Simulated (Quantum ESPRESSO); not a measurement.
```
CdF2 (Fm-3m): modes at Γ and the response to a field
1.0
    -2.64898    0.00000    2.64898
     0.00000    2.64898    2.64898
    -2.64898    2.64898    0.00000
Cd F
1 2
Direct
  0.00000 0.00000 0.00000
  0.75000 0.75000 0.75000
  0.25000 0.25000 0.25000
# method: DFT LDA, scalar-relativistic, plane waves, PseudoDojo norm-conserving pseudopotentials
# program: Quantum ESPRESSO 7.5
# settings of one run: cutoff 112 Ry, 8×8×8 k-mesh, fixed occupations, response threshold 1.00e-18, field response on, q point (0, 0, 0)
# notes: These are harmonic frequencies at zero temperature: anharmonic shifts and linewidths and thermal expansion are left out.
# space group after relaxation: Fm-3m
# volume per atom: 12.4 Å³
# gap on the k-mesh: 3.00 eV
# highest optical zone-centre mode (no LO-TO term): 318.8 cm⁻¹
# lowest optical zone-centre mode: 238.3 cm⁻¹
# highest mode moved by the LO-TO term: 391.0 cm⁻¹
# mean high-frequency dielectric constant: 2.92
# largest Born charge in size (third of the trace): 2.45 e
# mean static dielectric constant: 7.85
# imaginary optical modes at the zone centre (no q mesh in this session): none
```

Measured cost of this study's runs, whether or not they are used above (LDA, CdF2, 3 atoms), on shared hosts:

| program | run | k-mesh | cutoff | hardware | runs | wall time |
| --- | --- | --- | --- | --- | --- | --- |
| Quantum ESPRESSO's pw.x | SCF | 6×6×6 | 112 Ry | 4 MPI ranks of Arm Neoverse V2 | 1 | 6.2 s |
| Quantum ESPRESSO's pw.x | cell relaxation | 8×8×8 | 134 Ry | 4 MPI ranks of Arm Neoverse V2 | 1 | 1.9 min |
| Quantum ESPRESSO's pw.x | SCF | 8×8×8 | 112 Ry | 4 MPI ranks of Arm Neoverse V2 | 5 | 14 to 17 s each |
| Quantum ESPRESSO's ph.x | phonons by linear response | 8×8×8 | 112 Ry | 4 MPI ranks of Arm Neoverse V2 | 5 | 7.1 to 9.6 min each |
| Quantum ESPRESSO's dynmat.x | zone-centre modes, IR and Raman | 8×8×8 | 112 Ry | 1 thread of Arm Neoverse V2 | 2 | 0.5 to 0.51 s each |

Each time is that of one step. Some steps read the files of earlier runs, which need not all be listed here.

[Host names and launcher messages were left out of these logs when they were recorded.]

[Logs are printed without paths, hosts, clocks, repeated set-up lines and the standing remarks that a program may print on its own settings, such as how far it seeks lower states.]

[Hosts, paths, dates, database ids (printed as entryN), source tags and the programs' standing remarks are cut or masked in the printed files.]
